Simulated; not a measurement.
# O_i (6-fold void) (+1) in a 64-atom cell of LiLaO2 (P2_1/c)

How does the lattice of LiLaO2 (P2_1/c) respond to O_i (6-fold void) at charge +1, and which states lie at the filling edge? The model is a cell of 64 host atoms with 1 O put in.

Calculated with an electronic-structure code; plane-wave PAW DFT, PBEsol; relaxation and single points of a defect supercell at fixed charge in a uniform background.

### Step 1. The structure

The cell holds 65 atoms: 16 Li, 16 La and 33 O. Its edges and angles: a = 10.981 Å, b = 9.563 Å, c = 10.981 Å, α = 111.2°, β = 111.8°, γ = 111.1°. It derives from LiLaO2 (space group P2_1/c). Nearest the centre at fractional (0.166, 0.562, 0.500): O65 at 0.00 Å, Li5 at 2.01 Å, O61 at 2.02 Å, O34 at 2.03 Å, La22 at 2.04 Å, O46 at 2.05 Å, La17 at 2.09 Å, O43 at 2.55 Å. The cell carries charge +1.

Known beforehand: the electronic dielectric constant, (4.50, 4.58, 4.51), and the static one, principal values (19.87, 20.07, 24.42), from a response run on this crystal (DFPT, PBEsol) at that run's own cell.

The cell's shortest repeat is 9.6 Å.

The run is spin-polarised, with the moment locked to 1 μB.

### Step 2. Geometry, PBEsol

Each atom starts 0.05 Å or so off its site in a random direction. Forces are taken at one point at (¼, ¼, ¼). The cell holds 1 electron fewer than the neutral one, with a uniform background that keeps it neutral on the whole. The electron count is odd, so at least one spin is unpaired; this run locks the moment at 1 μB.

File qp1_M1.relax/input.yaml:

```yaml
crystal:
  lattice:
    - [-7.10172383, 6.15869257, 5.67639954]
    - [4.55785073, -6.15869257, 5.72242795]
    - [7.10172383, 6.15869257, -5.67639954]
  atoms:
    - { symbol: Li, position: [0.33570452, 0.3238903, 0.34722589] }
    - { symbol: Li, position: [0.33570452, 0.8238903, 0.84722589] }
    - { symbol: Li, position: [0.83570452, 0.3238903, 0.84722589] }
    - { symbol: Li, position: [0.83570452, 0.8238903, 0.34722589] }
    - { symbol: Li, position: [0.02333559, 0.4261097, 0.26181421] }
    - { symbol: Li, position: [0.02333559, 0.9261097, 0.76181421] }
    - { symbol: Li, position: [0.52333559, 0.4261097, 0.76181421] }
    - { symbol: Li, position: [0.52333559, 0.9261097, 0.26181421] }
    - { symbol: Li, position: [0.16429548, 0.1761097, 0.65277411] }
    - { symbol: Li, position: [0.16429548, 0.6761097, 0.15277411] }
    - { symbol: Li, position: [0.66429548, 0.1761097, 0.15277411] }
    - { symbol: Li, position: [0.66429548, 0.6761097, 0.65277411] }
    - { symbol: Li, position: [0.47666441, 0.0738903, 0.73818579] }
    - { symbol: Li, position: [0.47666441, 0.5738903, 0.23818579] }
    - { symbol: Li, position: [0.97666441, 0.0738903, 0.23818579] }
    - { symbol: Li, position: [0.97666441, 0.5738903, 0.73818579] }
    - { symbol: La, position: [0.31346854, 0.49787746, 0.61403179] }
    - { symbol: La, position: [0.31346854, 0.99787746, 0.11403179] }
    - { symbol: La, position: [0.81346854, 0.49787746, 0.11403179] }
    - { symbol: La, position: [0.81346854, 0.99787746, 0.61403179] }
    - { symbol: La, position: [0.11615433, 0.25212254, 0.06559107] }
    - { symbol: La, position: [0.11615433, 0.75212254, 0.56559107] }
    - { symbol: La, position: [0.61615433, 0.25212254, 0.56559107] }
    - { symbol: La, position: [0.61615433, 0.75212254, 0.06559107] }
    - { symbol: La, position: [0.18653146, 0.00212254, 0.38596821] }
    - { symbol: La, position: [0.18653146, 0.50212254, 0.88596821] }
    - { symbol: La, position: [0.68653146, 0.00212254, 0.88596821] }
    - { symbol: La, position: [0.68653146, 0.50212254, 0.38596821] }
    - { symbol: La, position: [0.38384567, 0.24787746, 0.93440893] }
    - { symbol: La, position: [0.38384567, 0.74787746, 0.43440893] }
    - { symbol: La, position: [0.88384567, 0.24787746, 0.43440893] }
    - { symbol: La, position: [0.88384567, 0.74787746, 0.93440893] }
    - { symbol: O, position: [0.12729314, 0.05250471, 0.16469353] }
    - { symbol: O, position: [0.12729314, 0.55250471, 0.66469353] }
    - { symbol: O, position: [0.62729314, 0.05250471, 0.66469353] }
    - { symbol: O, position: [0.62729314, 0.55250471, 0.16469353] }
    - { symbol: O, position: [0.11218881, 0.19749529, 0.82478842] }
    - { symbol: O, position: [0.11218881, 0.69749529, 0.32478842] }
    - { symbol: O, position: [0.61218881, 0.19749529, 0.32478842] }
    - { symbol: O, position: [0.61218881, 0.69749529, 0.82478842] }
    - { symbol: O, position: [0.37270686, 0.44749529, 0.83530647] }
    - { symbol: O, position: [0.37270686, 0.94749529, 0.33530647] }
    - { symbol: O, position: [0.87270686, 0.44749529, 0.33530647] }
    - { symbol: O, position: [0.87270686, 0.94749529, 0.83530647] }
    - { symbol: O, position: [0.38781119, 0.30250471, 0.17521158] }
    - { symbol: O, position: [0.38781119, 0.80250471, 0.67521158] }
    - { symbol: O, position: [0.88781119, 0.30250471, 0.67521158] }
    - { symbol: O, position: [0.88781119, 0.80250471, 0.17521158] }
    - { symbol: O, position: [0.08328271, 0.18499896, 0.47130777] }
    - { symbol: O, position: [0.08328271, 0.68499896, 0.97130777] }
    - { symbol: O, position: [0.58328271, 0.18499896, 0.97130777] }
    - { symbol: O, position: [0.58328271, 0.68499896, 0.47130777] }
    - { symbol: O, position: [0.28630881, 0.06500104, 0.64828375] }
    - { symbol: O, position: [0.28630881, 0.56500104, 0.14828375] }
    - { symbol: O, position: [0.78630881, 0.06500104, 0.14828375] }
    - { symbol: O, position: [0.78630881, 0.56500104, 0.64828375] }
    - { symbol: O, position: [0.41671729, 0.31500104, 0.52869223] }
    - { symbol: O, position: [0.41671729, 0.81500104, 0.02869223] }
    - { symbol: O, position: [0.91671729, 0.31500104, 0.02869223] }
    - { symbol: O, position: [0.91671729, 0.81500104, 0.52869223] }
    - { symbol: O, position: [0.21369119, 0.43499896, 0.35171625] }
    - { symbol: O, position: [0.21369119, 0.93499896, 0.85171625] }
    - { symbol: O, position: [0.71369119, 0.43499896, 0.85171625] }
    - { symbol: O, position: [0.71369119, 0.93499896, 0.35171625] }
  supercell: [1, 1, 1]
  defects:
    - { interstitial: { symbol: O, position: [0.165651, 0.562447, 0.500362] } }
total_charge: 1
basis:
  ecutwfc: 420
  xc_grid: 2
hamiltonian:
  xc: pbesol
kpoints:
  mp_grid: { grid: [1, 1, 1], shift: [0.25, 0.25, 0.25] }
magnetization:
  spin_polarized: true
  initial_magnetization: 1
  spin_locking: { lock_magnetization: hard }
scf:
  occupations: { method: fixed }
  max_iter: 80
output:
  forces: true
  charged_corrections:
    epsilon: [4.5, 4.58, 4.51]
    static_epsilon: [[20.94, 0.0, 1.74], [0.0, 19.87, 0.0], [1.74, 0.0, 23.55]]
relax:
  f_tol: 0.02
  max_steps: 80
  random_displacement: { amplitude: 0.05, seed: 2185 }
checkpoint:
  write: "../qp1_M1.relax.run"
  compress: false
  write_wavefunctions: true
  write_every: 100000
```

The run is started by

```console
dft run input.yaml --threads 4 --pin off --max-ram 7536MiB --backend cpu --events-out ev --progress --plain --runs-dir out
```

Numbers of over 12 decimals in the logs are rounded to 6 here.

What it wrote:

```text
[... repeated set-up lines and file paths are left out, and long positions are rounded to six places ...]
Engine: dft, aarch64-unknown-linux-gnu
Pseudopotentials: kind: paw
Pseudopotential: Li, paw, valence charge 3, recommended cutoff 420 eV (normal), Li.paw
Pseudopotential: La, paw, valence charge 11, recommended cutoff 420 eV (normal), La.paw
Pseudopotential: O, paw, valence charge 6, recommended cutoff 420 eV (normal), O.paw
Functional definition: PBEsol
  exchange = pbesol_x
  correlation = pbesol_c
Crystal: 65 atoms, lattice volume = 819.245 Å³
Basis set: ecut = 420 eV, 16015 PW (Γ), exchange–correlation on 150×128×150 points (8 copies of the dense FFT grid, shifted against one another)
Bands: 276, of which v1, the nominal top of the filled ones, is band 211 counted from 1 (210 counted from 0)
Symmetry: 1 space group operations
k-points: 1
Non-local potential: Li, projectors of the file, l = 0: 3, l = 1: 2, l = 2: 1
Non-local potential: La, projectors of the file, l = 0: 3, l = 1: 2, l = 2: 2, l = 3: 3
Non-local potential: O, projectors of the file, l = 0: 2, l = 1: 2, l = 2: 1
PAW form: soft (Blöchl's): semilocal exchange-correlation on the pseudo side does not see the compensation charge
PAW frozen core: La, regenerated for the run's functional, and the local potential with it (the file was generated under x = pbe(κ = 0.804, μ = 0.219515), c = pbe(β = 0.066725))
PAW frozen core: O, regenerated for the run's functional, and the local potential with it (the file was generated under x = pbe(κ = 0.804, μ = 0.219515), c = pbe(β = 0.066725))
PAW one-centre angular grid: Li, 110 points (default); XC on 64 Gauss nodes
PAW one-centre angular grid: La, 590 points (default); XC on 64 Gauss nodes
PAW one-centre angular grid: O, 110 points (default); XC on 64 Gauss nodes
Initial density: superposition of atomic densities (chi_scale 0.1, normalization cell, long waves kept (reshape's long-wave potential 0.20 eV rms))
Starting moments: Σ|m| = 1 μB on 65 of 65 sites
Initial wavefunctions: pseudopotential atomic-orbital guess
Functional: x = pbesol(κ = 0.804, μ = 0.123457), c = pbesol(β = 0.046)
SCF iter   1: F=—  HF=-120450.134439 eV  |F-HF|=—  |Δ(HF+E_count)|=         —  Δρ=3.88e-2 (↑3.43e-2 ↓3.88e-2)  dr2=5.86e1  dr2_m=3.06e-1  M=1.000 μB ∫|m|=1.050 μB  β_m=0.30  ethr=3.10e-3  ⟨swp⟩=5.0  Hψ=1816  notcnv=0  defer=124
preconditioner: auto → Resta (q_TF=auto, 2.442 Å⁻¹)  ε∞=6.0  [insulator: Δε(μ)=0.903 eV  Ē_g=10.929 eV  n_scr=206 (ndim 8)  ℏωp=24.5 eV  f_vac=0.000  ε∞_Penn≈6.0]
spin=Collinear: Resta preconditioning applied to the charge; magnetization (m = ρ↑ − ρ↓) channel mixes plain (no charge-response kernel on spin).
SCF iter   2: F=—  HF=-120441.535437 eV  |F-HF|=—  |Δ(HF+E_count)|=    8.60e0  Δρ=1.85e-2 (↑1.68e-2 ↓1.85e-2)  dr2=1.37e1  dr2_m=2.21e-1  M=1.000 μB ∫|m|=1.055 μB  β_m=0.39  ethr=3.10e-3  ⟨swp⟩=4.5  Hψ=1529  notcnv=0  defer=124
SCF iter   3: F=—  HF=-120439.875143 eV  |F-HF|=—  |Δ(HF+E_count)|=    1.66e0  Δρ=9.84e-3 (↑9.84e-3 ↓9.72e-3)  dr2=3.85e0  dr2_m=3.73e-2  M=1.000 μB ∫|m|=1.068 μB  β_m=0.59  ethr=3.10e-3  ⟨swp⟩=4.0  Hψ=792  notcnv=0  defer=125
SCF iter   4: F=—  HF=-120439.715666 eV  |F-HF|=—  |Δ(HF+E_count)|=   1.59e-1  Δρ=9.26e-3 (↑8.43e-3 ↓9.26e-3)  dr2=2.95e0  dr2_m=2.07e-2  M=1.000 μB ∫|m|=1.126 μB  β_m=0.48  ethr=9.14e-4  ⟨swp⟩=5.0  Hψ=959  notcnv=0  defer=125
SCF iter   5: F=—  HF=-120439.461021 eV  |F-HF|=—  |Δ(HF+E_count)|=   2.55e-1  Δρ=3.57e-3 (↑3.57e-3 ↓3.44e-3)  dr2=4.50e-1  dr2_m=2.20e-3  M=1.000 μB ∫|m|=1.148 μB  β_m=0.51  ethr=7.01e-4  ⟨swp⟩=4.0  Hψ=863  notcnv=0  defer=127
SCF iter   6: F=—  HF=-120439.450720 eV  |F-HF|=—  |Δ(HF+E_count)|=   1.03e-2  Δρ=2.32e-3 (↑1.81e-3 ↓2.32e-3)  dr2=1.61e-1  dr2_m=3.77e-3  M=1.000 μB ∫|m|=1.154 μB  β_m=0.50  ethr=1.07e-4  ⟨swp⟩=3.0  Hψ=865  notcnv=0  defer=127
SCF iter   7: F=—  HF=-120439.454597 eV  |F-HF|=—  |Δ(HF+E_count)|=   3.88e-3  Δρ=1.19e-3 (↑8.66e-4 ↓1.19e-3)  dr2=4.22e-2  dr2_m=7.16e-4  M=1.000 μB ∫|m|=1.159 μB  β_m=0.51  ethr=3.82e-5  ⟨swp⟩=4.0  Hψ=796  notcnv=0  defer=127
SCF iter   8: F=—  HF=-120439.453417 eV  |F-HF|=—  |Δ(HF+E_count)|=   1.18e-3  Δρ=5.13e-4 (↑3.95e-4 ↓5.13e-4)  dr2=7.33e-3  dr2_m=1.13e-4  M=1.000 μB ∫|m|=1.162 μB  β_m=0.50  ethr=1.00e-5  ⟨swp⟩=3.5  Hψ=864  notcnv=0  defer=127
SCF iter   9: F=—  HF=-120439.453897 eV  |F-HF|=—  |Δ(HF+E_count)|=   4.80e-4  Δρ=2.21e-4 (↑1.83e-4 ↓2.21e-4)  dr2=1.40e-3  dr2_m=3.00e-5  M=1.000 μB ∫|m|=1.163 μB  β_m=0.61  ethr=1.74e-6  ⟨swp⟩=2.0  Hψ=876  notcnv=0  defer=127
SCF iter  10: F=—  HF=-120439.454381 eV  |F-HF|=—  |Δ(HF+E_count)|=   4.84e-4  Δρ=1.55e-4 (↑1.31e-4 ↓1.55e-4)  dr2=7.29e-4  dr2_m=9.94e-6  M=1.000 μB ∫|m|=1.164 μB  β_m=0.53  ethr=3.34e-7  ⟨swp⟩=2.0  Hψ=783  notcnv=0  defer=127
SCF iter  11: F=—  HF=-120439.454336 eV  |F-HF|=—  |Δ(HF+E_count)|=   4.47e-5  Δρ=4.06e-5 (↑4.06e-5 ↓3.85e-5)  dr2=4.08e-5  dr2_m=3.41e-6  M=1.000 μB ∫|m|=1.164 μB  β_m=0.69  ethr=1.73e-7  ⟨swp⟩=2.0  Hψ=620  notcnv=0  defer=127
SCF iter  12: F=—  HF=-120439.454356 eV  |F-HF|=—  |Δ(HF+E_count)|=   1.97e-5  Δρ=4.26e-5 (↑3.11e-5 ↓4.26e-5)  dr2=3.50e-5  dr2_m=2.62e-6  M=1.000 μB ∫|m|=1.164 μB  β_m=0.62  ethr=2.38e-9  ⟨swp⟩=4.0  Hψ=1754  notcnv=0
SCF iter  13: F=—  HF=-120439.454355 eV  |F-HF|=—  |Δ(HF+E_count)|=   1.14e-6  Δρ=2.48e-5 (↑2.48e-5 ↓2.08e-5)  dr2=1.18e-5  dr2_m=1.46e-6  M=1.000 μB ∫|m|=1.164 μB  β_m=0.62  ethr=8.32e-9  ⟨swp⟩=2.0  Hψ=785  notcnv=0  defer=127
SCF iter  14: F=—  HF=-120439.454356 eV  |F-HF|=—  |Δ(HF+E_count)|=   1.25e-6  Δρ=1.79e-5 (↑8.12e-6 ↓1.79e-5)  dr2=3.44e-6  dr2_m=7.06e-7  M=1.000 μB ∫|m|=1.164 μB  β_m=0.61  ethr=2.38e-9  ⟨swp⟩=3.0  Hψ=1338  notcnv=0
SCF iter  15: F=—  HF=-120439.454356 eV  |F-HF|=—  |Δ(HF+E_count)|=   4.28e-7  Δρ=1.52e-5 (↑1.52e-5 ↓5.96e-6)  dr2=2.68e-6  dr2_m=4.85e-7  M=1.000 μB ∫|m|=1.164 μB  β_m=0.59  ethr=8.17e-10  ⟨swp⟩=3.0  Hψ=1256  notcnv=0
SCF iter  16: F=—  HF=-120439.454357 eV  |F-HF|=—  |Δ(HF+E_count)|=   3.70e-7  Δρ=1.33e-5 (↑7.07e-6 ↓1.33e-5)  dr2=2.77e-6  dr2_m=3.84e-7  M=1.000 μB ∫|m|=1.164 μB  β_m=0.51  ethr=6.36e-10  ⟨swp⟩=3.0  Hψ=1223  notcnv=0
SCF iter  17: F=—  HF=-120439.454357 eV  |F-HF|=—  |Δ(HF+E_count)|=   2.00e-8  Δρ=7.01e-6 (↑5.38e-6 ↓7.01e-6)  dr2=5.81e-7  dr2_m=1.74e-7  M=1.000 μB ∫|m|=1.164 μB  β_m=0.50  ethr=6.36e-10  ⟨swp⟩=3.0  Hψ=1303  notcnv=0
SCF iter  18: F=-120439.454357 eV  HF=-120439.454357 eV  |F-HF|=3.36e-9  |Δ(HF+E_count)|=   1.30e-7  Δρ=3.41e-6 (↑3.41e-6 ↓3.38e-6)  dr2=9.47e-8  dr2_m=7.04e-8  M=1.000 μB ∫|m|=1.164 μB  ethr=1.38e-10  ⟨swp⟩=3.0  Hψ=987  notcnv=0
SCF 1 converged in 18 iterations: F = -120439.454357 eV  dr2 = 9.47e-8
[...]
relax step  15: F+E_penalty+E_count = -120443.58263747 eV  Δ(F+E_penalty+E_count) = -3.571e-3 eV  max|allowed force component| = 3.196e-2 eV/Å  Δτ_max = 0.0511 Å  (11 SCF iters, accepted)
relax step  16: F+E_penalty+E_count = -120443.58298194 eV  Δ(F+E_penalty+E_count) = -3.445e-4 eV  max|allowed force component| = 3.405e-2 eV/Å  Δτ_max = 0.0629 Å  (13 SCF iters, accepted)
SCF iter   1: F=—  HF=-120443.584023 eV  |F-HF|=—  |Δ(HF+E_count)|=         —  Δρ=5.25e-4 (↑5.13e-4 ↓5.25e-4)  dr2=4.37e-3  dr2_m=3.80e-4  M=1.000 μB ∫|m|=1.126 μB  β_m=0.30  ethr=9.05e-6  ⟨swp⟩=5.0  Hψ=1051  notcnv=0  defer=127
SCF iter   2: F=—  HF=-120443.583669 eV  |F-HF|=—  |Δ(HF+E_count)|=   3.54e-4  Δρ=3.55e-4 (↑3.55e-4 ↓3.16e-4)  dr2=1.36e-3  dr2_m=1.64e-4  M=1.000 μB ∫|m|=1.126 μB  β_m=0.41  ethr=1.04e-6  ⟨swp⟩=2.0  Hψ=919  notcnv=0  defer=127
SCF iter   3: F=—  HF=-120443.583641 eV  |F-HF|=—  |Δ(HF+E_count)|=   2.84e-5  Δρ=2.59e-4 (↑1.97e-4 ↓2.59e-4)  dr2=1.04e-3  dr2_m=1.03e-4  M=1.000 μB ∫|m|=1.125 μB  β_m=0.45  ethr=3.22e-7  ⟨swp⟩=2.0  Hψ=794  notcnv=0  defer=116
SCF iter   4: F=—  HF=-120443.583625 eV  |F-HF|=—  |Δ(HF+E_count)|=   1.57e-5  Δρ=1.97e-4 (↑7.11e-5 ↓1.97e-4)  dr2=5.81e-4  dr2_m=6.12e-5  M=1.000 μB ∫|m|=1.126 μB  β_m=0.38  ethr=2.48e-7  ⟨swp⟩=2.0  Hψ=794  notcnv=0  defer=116
SCF iter   5: F=—  HF=-120443.583599 eV  |F-HF|=—  |Δ(HF+E_count)|=   2.59e-5  Δρ=3.51e-5 (↑2.53e-5 ↓3.51e-5)  dr2=2.53e-5  dr2_m=1.37e-6  M=1.000 μB ∫|m|=1.125 μB  β_m=0.41  ethr=1.38e-7  ⟨swp⟩=2.0  Hψ=694  notcnv=0  defer=114
SCF iter   6: F=—  HF=-120443.583650 eV  |F-HF|=—  |Δ(HF+E_count)|=   5.04e-5  Δρ=1.78e-5 (↑1.61e-5 ↓1.78e-5)  dr2=7.53e-6  dr2_m=2.92e-7  M=1.000 μB ∫|m|=1.125 μB  β_m=0.58  ethr=6.00e-9  ⟨swp⟩=2.0  Hψ=794  notcnv=0  defer=114
SCF iter   7: F=—  HF=-120443.583650 eV  |F-HF|=—  |Δ(HF+E_count)|=   6.90e-8  Δρ=7.59e-6 (↑5.73e-6 ↓7.59e-6)  dr2=1.18e-6  dr2_m=4.65e-8  M=1.000 μB ∫|m|=1.125 μB  β_m=0.55  ethr=1.79e-9  ⟨swp⟩=2.0  Hψ=857  notcnv=0  defer=114
SCF iter   8: F=—  HF=-120443.583650 eV  |F-HF|=—  |Δ(HF+E_count)|=   2.12e-9  Δρ=3.60e-6 (↑2.97e-6 ↓3.60e-6)  dr2=2.53e-7  dr2_m=1.54e-8  M=1.000 μB ∫|m|=1.125 μB  β_m=0.66  ethr=2.80e-10  ⟨swp⟩=2.0  Hψ=633  notcnv=0  defer=114
SCF iter   9: F=-120443.583650 eV  HF=-120443.583650 eV  |F-HF|=7.29e-9  |Δ(HF+E_count)|=   6.74e-8  Δρ=9.26e-7 (↑8.10e-7 ↓9.26e-7)  dr2=2.07e-8  dr2_m=5.15e-10  M=1.000 μB ∫|m|=1.125 μB  ethr=2.38e-11  ⟨swp⟩=4.0  Hψ=1402  notcnv=0
SCF 17 converged in 9 iterations: F = -120443.583650 eV  dr2 = 2.07e-8
relax step  17: F+E_penalty+E_count = -120443.58364983 eV  Δ(F+E_penalty+E_count) = -6.679e-4 eV  max|allowed force component| = 1.377e-2 eV/Å  Δτ_max = 0.0158 Å  (9 SCF iters, accepted)
NSCF: frozen V_eff on 1 k-points
the band table was solved once a step of the walk had ended and its energy, with any forces and stress, was formed, with the checks that follow a solve (2835 applications of the Hamiltonian). They found nothing against the state; [...]
SCF converged after 9 iterations
Stability checked in part: among states of this total moment the steps that led to this state did not find it unstable. No probe was made; neither looks for a lower state of another moment (fixed_total_moment; see scf.lower_state_search)
Magnetization: 1.0000 μB (211.0000 up, 210.0000 down)
Absolute magnetization: 1.1278 μB (∫|ρ↑−ρ↓|, with the PAW one-centre terms)
Spin contamination: 0.0016 ħ² per cell (⟨S²⟩ above its minimum at these occupations)
Per-site moments (μB) at R_I (Å): [(0.00137442, 0.772777), (-3.5515324698411626e-5, 0.783843), (3.196952729820124e-5, 0.779602), [... 62 left out ...]
Free energy (F): -120443.583650 eV
Harris-Foulkes:  -120443.583650 eV  (|F-HF|=7.29e-9)
Internal energy: -120443.583650 eV  (E = F + TS)
E sigma→0 (E₀):  -120443.583650 eV
Fermi energy:    8.651033 (↑ 8.643525, ↓ 8.651033) eV
--- Per-component energies (eV) ---
  E_band       = -1247.824231
  E_kinetic    = 9234.184063
  E_local      = -16322.556079  (includes V_loc(G=0)·N_el)
  E_nonlocal   = 2631.977058
  E_hartree    = 5664.878699
  E_xc         = -4823.755828
  E_vxc        = -5709.204877  (∫ρ·V_xc dr)
  E_paw        = -90605.436574  (= ΣΔE_a)
  E_vpaw       = -2412.068091  (= ΣTr[D̂ρ^β])
  E_aug_tail   = 0.079638  (compensation charges beyond the density's cutoff)
  E_ewald      = -26226.831278
  E_core_change = 3.876652  (= ΣΔE_core)
  E_smearing   = -0.000000  (= −TS)
  E_closure    = 0.000000  (closes the sum)
  E_deformation_potential = 20.743310  (in the stress; not in F)
  Σ components = -120443.583650   (vs F -120443.583650, Δ=0.00e0)
--- Forces (eV/Å), atoms counted from 1 ---
  atom   1  Li    -0.00206063    -0.00537319     0.00263745
  atom   2  Li     0.00170564    -0.00610672     0.00212427
  [... 2 atoms left out ...]
  atom   5  Li     0.00365954    -0.00075284     0.00061186
  [... 11 atoms left out ...]
  atom  17  La     0.00080130    -0.00157405     0.01376579
  [... 4 atoms left out ...]
  atom  22  La     0.00236683    -0.00725869    -0.00467397
  [... 7 atoms left out ...]
  atom  30  La    -0.00735718     0.00343965     0.00198187
  [... 3 atoms left out ...]
  atom  34  O     -0.00562177     0.00566237    -0.00216889
  [... 3 atoms left out ...]
  atom  38  O     -0.00087395     0.00550257     0.00031430
  [... 4 atoms left out ...]
  atom  43  O     -0.00649223     0.00274441    -0.00253389
  [... 2 atoms left out ...]
  atom  46  O     -0.00162378    -0.00452402     0.00355016
  [... 14 atoms left out ...]
  atom  61  O      0.00478437    -0.00116100    -0.00525578
  [... 3 atoms left out ...]
  atom  65  O     -0.00323230    -0.00002939     0.00601535
  max |Σ_I F_I| component: 5.42e-5 eV/Å
--- Charged-cell corrections in eV (Makov–Payne, q = +1.000 e, ε = [[20.940, 0.000, 1.740], [0.000, 19.870, 0.000], [1.740, 0.000, 23.550]]) ---
  F (periodic)     = -120443.583650  (uncorrected; the corrections below are reported, never added to it)
  E_corr1          = +0.103348  (monopole, q²α_M/2ε̄L, of the cell on which ε is isotropic)
  F Makov-Payne    = -120443.480302  (F + E_corr1; no measured alignment; for a localised charge, not one spread in a band: unchecked)
  no potential alignment in this run, which stands beside a crystal: run the host's input off dft write-host-input, and read the two finished runs by dft place-levels (neither reads a slab, a wire or a sheet, whose cell leaves a vacuum)
--- Band table (eV) ---
  k-point 0 ↑: bands = ["-33.9717", "-33.8606", "-33.8563", "-33.8530", [... 268 left out ...] "14.1678", "14.1787", "14.1855", "14.1890"]
  k-point 0 ↓: bands = ["-33.9703", "-33.8604", "-33.8565", "-33.8533", [... 268 left out ...] "14.1698", "14.1800", "14.1879", "14.1905"]
--- Relaxed structure (17 steps of the walk, 16 accepted, 0 SCFs on fresh bases) ---
  F+E_penalty+E_count = -120443.58364983 eV   max|allowed force component| = 1.377e-2 eV/Å
  atoms:
    - { symbol: Li, position: [0.348213, 0.313432, 0.346970] }
    - { symbol: Li, position: [0.333660, 0.825492, 0.847719] }
    [... 2 atoms left out ...]
    - { symbol: Li, position: [-0.075085, 0.320139, 0.208478] }
    [... 11 atoms left out ...]
    - { symbol: La, position: [0.318698, 0.498873, 0.630432] }
    [... 4 atoms left out ...]
    - { symbol: La, position: [0.119356, 0.746344, 0.560156] }
    [... 7 atoms left out ...]
    - { symbol: La, position: [0.387677, 0.765283, 0.438170] }
    [... 3 atoms left out ...]
    - { symbol: O, position: [0.129818, 0.557703, 0.673696] }
    [... 3 atoms left out ...]
    - { symbol: O, position: [0.116861, 0.715503, 0.326226] }
    [... 4 atoms left out ...]
    - { symbol: O, position: [0.867263, 0.450234, 0.333580] }
    [... 2 atoms left out ...]
    - { symbol: O, position: [0.387247, 0.799489, 0.673925] }
    [... 14 atoms left out ...]
    - { symbol: O, position: [0.260174, 0.448600, 0.368544] }
    [... 3 atoms left out ...]
    - { symbol: O, position: [0.129384, 0.429965, 0.370455] }
```

Wall time 7.6 min (4 threads of Arm Neoverse V2, shared host); peak memory 2.7 GiB.

(Part 1 of 2 ends here.)

[Logs are printed without paths, hosts, clocks, repeated set-up lines and the standing remarks that a program may print on its own settings, such as how far it seeks lower states.]

[Hosts, paths, dates, database ids (printed as entryN), source tags and the programs' standing remarks are cut or masked in the printed files.]

[A defect's name tells the site on which it was built; relaxed atoms can leave that site.]

[For some hosts the program warned that the k-mesh of the response run may be too coarse for force constants and the static dielectric constant; such warnings are not shown here.]
